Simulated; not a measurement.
## Collinear magnetic orders of hypothetical GdB2Ru

Does hypothetical GdB2Ru prefer parallel or opposed moments?

Main program and level: unnamed code; PBE with U = 6 eV on Gd f; plane-wave spin-polarised DFT, collinear, default PAW files, relaxation of atoms and cell.

Most raw output is cut from this account.

In doubt: couplings from runs with rigid moments are approximate, which bears on exchange couplings and what follows from them.

### Step 1. The structure

Symmetry: Amm2, No. 38, orthorhombic system. The conventional cell has a = 3.782 Å, b = 4.659 Å, c = 6.126 Å, α = 90.00°, β = 90.00°, γ = 90.00°. Gd has 8 B at 2.71 to 2.79 Å nearest. Nearest to Ru lie 4 B at 1.99 to 2.03 Å. Nearest to B lie 1 B at 1.44 Å and 2 Ru at 1.99 to 2.03 Å and 4 Gd at 2.71 to 2.79 Å. invented: GdFeC2 (Amm2) with Ru for Fe, B for C. Farther neighbours are not listed.

### Step 2. Coarse relaxation

Lattice and positions are set free, within the symmetry that the program keeps.

Contents of input.yaml:

```yaml
crystal:
  lattice:
    - [3.782455, 0.0, 0.0]
    - [0.0, 2.329661, 3.062929]
    - [0.0, -2.329661, 3.062929]
  atoms:
    - { symbol: Gd, position: [0.0, 0.9937042, 0.9937042], spin: 7.0 }
    - { symbol: Ru, position: [0.5, 0.39068256, 0.39068256] }
    - { symbol: B, position: [0.5, 0.546202, 0.85440875] }
    - { symbol: B, position: [0.5, 0.85440875, 0.546202] }
magnetization:
  spin_polarized: true
kpoints:
  mp_grid: { grid: [6, 6, 6] }
hamiltonian:
  xc: pbe
  hubbard:
    sites: [{ species: Gd, l: f, u_eff: 6.0 }]
    projectors: ortho-atomic
scf:
  occupations: { method: fermi_dirac, width: 0.1 }
  lower_state_search: "off"
relax:
  adjacent_minimum: "off"
  f_tol: 0.05
  max_steps: 40
  cell: { stress_tol: 0.5 }
```

Started as:

```
$ dft run input.yaml --threads 2 --pin off --max-ram 5120MiB --backend cpu --events-out ev --progress --plain --runs-dir out
```

Elapsed: 68 s, on 2 threads of Arm Neoverse V1, shared host; peak memory 0.55 GiB.

Step by step:

```
step  energy less that of the first step (eV)  largest force component (eV/Å)  pressure (GPa)  volume (Å³)
   1                                   0.0000                          5.7343           26.84        53.98
   2                                  -0.7712                          2.8232            3.92        60.49
   3                                  -0.9310                          1.0969            0.46        60.71
   4                                  -0.9685                          0.1112            0.48        60.32
   5                                  -0.9716                          0.0220            0.12        60.77
  6*                                  -0.9803                          0.0217            0.31        60.77
```

Relaxation steps marked * repeat the geometry before them on a plane-wave basis chosen anew for their cell, so energy and pressure can jump there.

The run keeps the 4 symmetry operations that it works with, so distortions that break them were not tested.

```
conventional cell, symmetrised  before  after   change
                         a (Å)   3.782  3.893   +2.9 %
                         b (Å)   4.659  4.930   +5.8 %
                         c (Å)   6.126  6.333   +3.4 %
              volume (Å³/atom)   13.50  15.19  +12.6 %
```

The atoms that moved most (Å, as changes of fractional coordinates times the final cell):

```
atom     dx      dy      dz  length
  B4  0.000   0.092   0.007   0.093
  B3  0.000  -0.092   0.007   0.093
 Gd1  0.000   0.000  -0.036   0.036
 Ru2  0.000   0.000   0.021   0.021
```

The relaxed structure:

```cif
data_structure
_symmetry_space_group_name_H-M 'P 1'
_symmetry_Int_Tables_number 1
_cell_length_a 3.8933
_cell_length_b 4.0126
_cell_length_c 4.0126
_cell_angle_alpha 75.799
_cell_angle_beta 90.000
_cell_angle_gamma 90.000
_cell_volume 60.77
loop_
_atom_site_label
_atom_site_type_symbol
_atom_site_fract_x
_atom_site_fract_y
_atom_site_fract_z
_atom_site_occupancy
Gd1 Gd 0.00000 0.98802 0.98802 1
Ru2 Ru 0.50000 0.39402 0.39402 1
B3 B 0.50000 0.52864 0.87432 1
B4 B 0.50000 0.87432 0.52864 1
```

The relaxation ends with a largest force component of 0.022 eV/Å and a pressure of 0.31 GPa.

### Step 3. Relaxation

This relaxation starts from the cell in which the run before ended, with a plane-wave basis chosen for that cell.

input.yaml, the sections that differ from step 2:

```yaml
crystal:
  lattice:
    - [3.89332288, 0.0, 0.0]
    - [0.0, 2.46486885, 3.16633358]
    - [0.0, -2.46486885, 3.16633358]
  atoms:
    - { symbol: Gd, position: [0.0, 0.98801629, 0.98801629], spin: 7.0 }
    - { symbol: Ru, position: [0.5, 0.39401799, 0.39401799] }
    - { symbol: B, position: [0.5, 0.5286449, 0.87431833] }
    - { symbol: B, position: [0.5, 0.87431833, 0.5286449] }
kpoints:
  mp_grid: { grid: [10, 10, 10] }
relax:
  adjacent_minimum: "off"
  f_tol: 0.01
  max_steps: 60
  cell: {}
# magnetization, hamiltonian, scf: as in step 2
```

Wall time 4.2 min (2 threads); peak memory 1.1 GiB.

The steps of the relaxation:

```
step  energy less that of the first step (eV)  largest force component (eV/Å)  pressure (GPa)  volume (Å³)
   1                                   0.0000                          0.0242            0.32        60.77
   2                                   0.0003                          0.0397           -0.28        61.06
   3                                  -0.0002                          0.0196            0.05        60.89
   4                                  -0.0001                          0.0511            0.09        60.88
   5                                  -0.0002                          0.0064            0.00        60.91
  6*                                  -0.0003                          0.0064            0.00        60.91
```

Relaxation steps marked * repeat the geometry before them on a plane-wave basis chosen anew for their cell, so energy and pressure can jump there. Relaxation steps 2, 4 were tried and not accepted.

The run keeps the 4 symmetry operations that it works with, so distortions that break them were not tested.

```
conventional cell, symmetrised  before  after  change
                         a (Å)   3.893  3.898  +0.1 %
                         b (Å)   4.930  4.926  -0.1 %
                         c (Å)   6.333  6.344  +0.2 %
              volume (Å³/atom)   15.19  15.23  +0.2 %
```

Final coordinates:

```xyz
4
Lattice="3.8981 0.0000 0.0000 0.0000 2.4630 3.1722 0.0000 -2.4630 3.1722" Properties=species:S:1:pos:R:3 pbc="T T T"
Gd    0.0000    0.0000    6.2648
Ru    1.9491    0.0000    2.5029
B     1.9491   -0.8534    4.4507
B     1.9491    0.8534    4.4507
```

The cell grew by 0.2 % in volume.

### Step 4. Run 1 (ferro +)

The density is converged from the given moments; the state reached depends on that start.

All moments start parallel, the simplest order.

input.yaml, the sections that differ from step 3:

```yaml
crystal:
  lattice:
    - [3.89810123, 0.0, 0.0]
    - [0.0, 2.46297486, 3.17219407]
    - [0.0, -2.46297486, 3.17219407]
  atoms:
    - { symbol: Gd, position: [0.0, 0.98745144, 0.98745144], spin: 7.0 }
    - { symbol: Ru, position: [0.5, 0.39451281, 0.39451281] }
    - { symbol: B, position: [0.5, 0.5282732, 0.87476005] }
    - { symbol: B, position: [0.5, 0.87476005, 0.5282732] }
scf:
  occupations: { method: fermi_dirac, width: 0.1 }
checkpoint:
  write: ground.run
  compress: false
  write_wavefunctions: false
  write_every: 100000
# magnetization, kpoints, hamiltonian: as in step 3
# relax: removed
```

It took 53 s on 2 threads; peak memory 0.97 GiB.

Site moment by atom:

```
atom  site moment (μB)
 Gd1              7.02
 Ru2              0.00
  B3              0.00
  B4              0.00
```

The run ends ferromagnetic, with moments up to 7.02 μB.

### Step 5. Start 2: antiferro q=(1/2,0,1/2) +−

Wavevectors q are in fractions of the reciprocal vectors of the first cell as typed.

Opposed moments come next; the k mesh has the same density, so that energies compare.

This order needs a doubled cell of 8 atoms.

input.yaml, the sections that differ from step 4:

```yaml
crystal:
  lattice:
    - [7.79620246, 0.0, 0.0]
    - [0.0, 2.46297486, 3.17219407]
    - [3.89810123, -2.46297486, 3.17219407]
  atoms:
    - { symbol: Gd, position: [0.50627428, 0.98745144, 0.98745144], spin: 7.0 }
    - { symbol: Gd, position: [0.00627428, 0.98745144, 0.98745144], spin: -7.0 }
    - { symbol: Ru, position: [0.052743595, 0.39451281, 0.39451281] }
    - { symbol: Ru, position: [0.552743595, 0.39451281, 0.39451281] }
    - { symbol: B, position: [0.812619975, 0.5282732, 0.87476005] }
    - { symbol: B, position: [0.312619975, 0.5282732, 0.87476005] }
    - { symbol: B, position: [0.9858634, 0.87476005, 0.5282732] }
    - { symbol: B, position: [0.4858634, 0.87476005, 0.5282732] }
kpoints:
  mp_grid: { grid: [5, 10, 10] }
# magnetization, hamiltonian, scf, checkpoint: as in step 4
```

Wall time 1.9 min (2 threads); peak memory 1.8 GiB; 3.7 min of CPU time.

Site moment by atom:

```
atom  site moment (μB)
 Gd1              7.02
 Gd2             -7.02
 Ru3              0.00
 Ru4              0.00
  B5              0.00
  B6              0.00
  B7              0.00
  B8              0.00
```

The run ends antiferromagnetic, with moments up to 7.02 μB, 0.136 meV an atom below the first run in free energy.

### Step 6. Run 3 (antiferro q=(0,1/2,1/2) +−)

The cell is doubled to 8 atoms to hold this order.

This run holds the same structure in another cell (a 7.796 → 3.898 Å, b 4.016 → 8.032 Å, c 5.597 → 6.344 Å, α 79.8 → 37.8°, β 45.9 → 90.0°).

input.yaml, the sections that differ from step 5:

```yaml
crystal:
  lattice:
    - [3.89810123, 0.0, 0.0]
    - [0.0, 4.92594972, 6.34438814]
    - [0.0, 0.0, 6.34438814]
  atoms:
    - { symbol: Gd, position: [0.0, 0.0, 0.98745144], spin: 7.0 }
    - { symbol: Gd, position: [0.0, 0.5, 0.98745144], spin: -7.0 }
    - { symbol: Ru, position: [0.5, 0.0, 0.39451281] }
    - { symbol: Ru, position: [0.5, 0.5, 0.39451281] }
    - { symbol: B, position: [0.5, 0.826756575, 0.87476005] }
    - { symbol: B, position: [0.5, 0.326756575, 0.87476005] }
    - { symbol: B, position: [0.5, 0.173243425, 0.5282732] }
    - { symbol: B, position: [0.5, 0.673243425, 0.5282732] }
kpoints:
  mp_grid: { grid: [10, 5, 10] }
# magnetization, hamiltonian, scf, checkpoint: as in step 5
```

The job ended after 71 s (2 threads; peak memory 1.3 GiB; 2.3 min of CPU time).

Site moment by atom:

```
atom  site moment (μB)
 Gd1              7.02
 Gd2             -7.02
 Ru3              0.01
 Ru4             -0.01
  B5              0.00
  B6              0.00
  B7              0.00
  B8              0.00
```

The run ends antiferromagnetic, with moments up to 7.02 μB, 0.0559 meV an atom above the first run in free energy.

### Step 7. Order 4, typed as antiferro q=(1/2,0,0) +−

The cell is doubled to 8 atoms to hold this order.

This run holds the same structure in another cell (a 3.898 → 7.796 Å, b 8.032 → 4.016 Å, c 6.344 → 4.016 Å, α 37.8 → 75.7°).

input.yaml, the sections that differ from step 6:

```yaml
crystal:
  lattice:
    - [7.79620246, 0.0, 0.0]
    - [0.0, 2.46297486, 3.17219407]
    - [0.0, -2.46297486, 3.17219407]
  atoms:
    - { symbol: Gd, position: [0.0, 0.98745144, 0.98745144], spin: 7.0 }
    - { symbol: Gd, position: [0.5, 0.98745144, 0.98745144], spin: -7.0 }
    - { symbol: Ru, position: [0.25, 0.39451281, 0.39451281] }
    - { symbol: Ru, position: [0.75, 0.39451281, 0.39451281] }
    - { symbol: B, position: [0.25, 0.5282732, 0.87476005] }
    - { symbol: B, position: [0.75, 0.5282732, 0.87476005] }
    - { symbol: B, position: [0.25, 0.87476005, 0.5282732] }
    - { symbol: B, position: [0.75, 0.87476005, 0.5282732] }
kpoints:
  mp_grid: { grid: [5, 10, 10] }
# magnetization, hamiltonian, scf, checkpoint: as in step 6
```

Run time: 67 s. Hardware: 2 threads; peak memory 1.2 GiB; 2.2 min of CPU time.

The run ends antiferromagnetic, with moments up to 7.01 μB, 0.595 meV an atom above the first run in free energy.

### Step 8. Energies of the orders

Lowest of the starts tried; no proof of the ground state. Ranking, by row:

```
               typed order        final state  order kept  energy over the lowest (meV an atom)  energy (meV a magnetic atom)  largest moment (μB)  net moment (μB a cell)  atoms
antiferro q=(1/2,0,1/2) +-  antiferromagnetic         yes                                     0                             0                7.019                       0      8
                   ferro +      ferromagnetic         yes                                 0.136                         0.543                7.018                    7.18      4
antiferro q=(0,1/2,1/2) +-  antiferromagnetic         yes                                 0.192                         0.767                7.016                       0      8
  antiferro q=(1/2,0,0) +-  antiferromagnetic         yes                                 0.731                         2.922                7.013                       0      8
```

### Step 9. Do the couplings give these energies?

Couplings from a run on the lowest state (rigid moments), for some of the shells:

```
 pair  distance (Å)  mean J (meV)  range within the shell (meV)
Gd–Gd          3.90        -0.198                             0
Gd–Gd          4.02       -0.0801                         0.038
Gd–Gd          4.93       -0.0733                             0
Gd–Gd          5.60        0.0665                             0
Gd–Gd          6.28         0.163                             0
Gd–Gd          6.34        0.0518                             0
Gd–Gd          7.45       0.00877                             0
Gd–Gd          7.80        0.0353                             0
```

With E = −Σ J e·e over ordered pairs, summed pair by pair out to 11.69 Å, the orders cost (meV a magnetic atom):

```
               typed order  self-consistent  from the couplings
antiferro q=(1/2,0,1/2) +-              0.0                 0.0
                   ferro +              0.5                 0.7
antiferro q=(0,1/2,1/2) +-              0.8                 1.0
  antiferro q=(1/2,0,0) +-              2.9                 2.3
```

### Step 10. Results

```yaml
lowest_state_found: antiferromagnetic (typed antiferro q=(1/2,0,1/2) +−)
largest_site_moment_in_that_state: 7.02 μB
net_moment_a_cell_in_that_state: 0 μB
next_state: ferromagnetic, 0.543 meV a magnetic atom higher
```

In words: Of the runs that finished, the antiferromagnetic state from the start «antiferro q=(1/2,0,1/2) +−» lies lowest, with moments up to 7.02 μB, 0.54 meV a magnetic atom below the next, a ferromagnetic state. The two lowest states lie so close that the mesh, the functional or spin–orbit coupling could swap them. The moments on Gd change by no more than 1 % between the orders, so they keep their size. A coupling run on the lowest state with moments reads a negative rotation (-0.39 meV a cell at q = (0.00, 0.30, 0.20) of its cell, a point of a coarse mesh), so another order, collinear or not, may lie lower; for orders in the ranking the self-consistent energies outweigh this reading. The couplings rank the orders as the self-consistent runs do; the largest miss is 0.613 meV, on an order at 2.92 meV. The smearing matters: by the energies extrapolated to zero width, «ferro +» would come first. These are free energies at a smearing of 0.1 eV. Over both relaxations the volume changed by +12.8 %. The shortest Gd–Gd distance went from 3.78 to 3.90 Å.

Caveats: Only free energies at a smearing of 0.1 eV are compared; with states at the Fermi level the differences shift at zero width. Only the starts of this study were tried; further patterns, canted and longer-period orders are not in the ranking. The 4f shell is half filled, so it carries no orbital moment to first order.

[Logs and program files are shortened in this print: banners, set-up blocks, solver, clock and traceback lines can be left out without a mark of their own.]

[Logs are printed without paths, hosts, clocks, repeated set-up lines and the standing remarks that a program may print on its own settings, such as how far it seeks lower states.]

[Hosts, paths, dates, database ids (printed as entryN), source tags and the programs' standing remarks are cut or masked in the printed files.]

[Where a cell is said to come from a database of computed structures, the database is the Materials Project.]
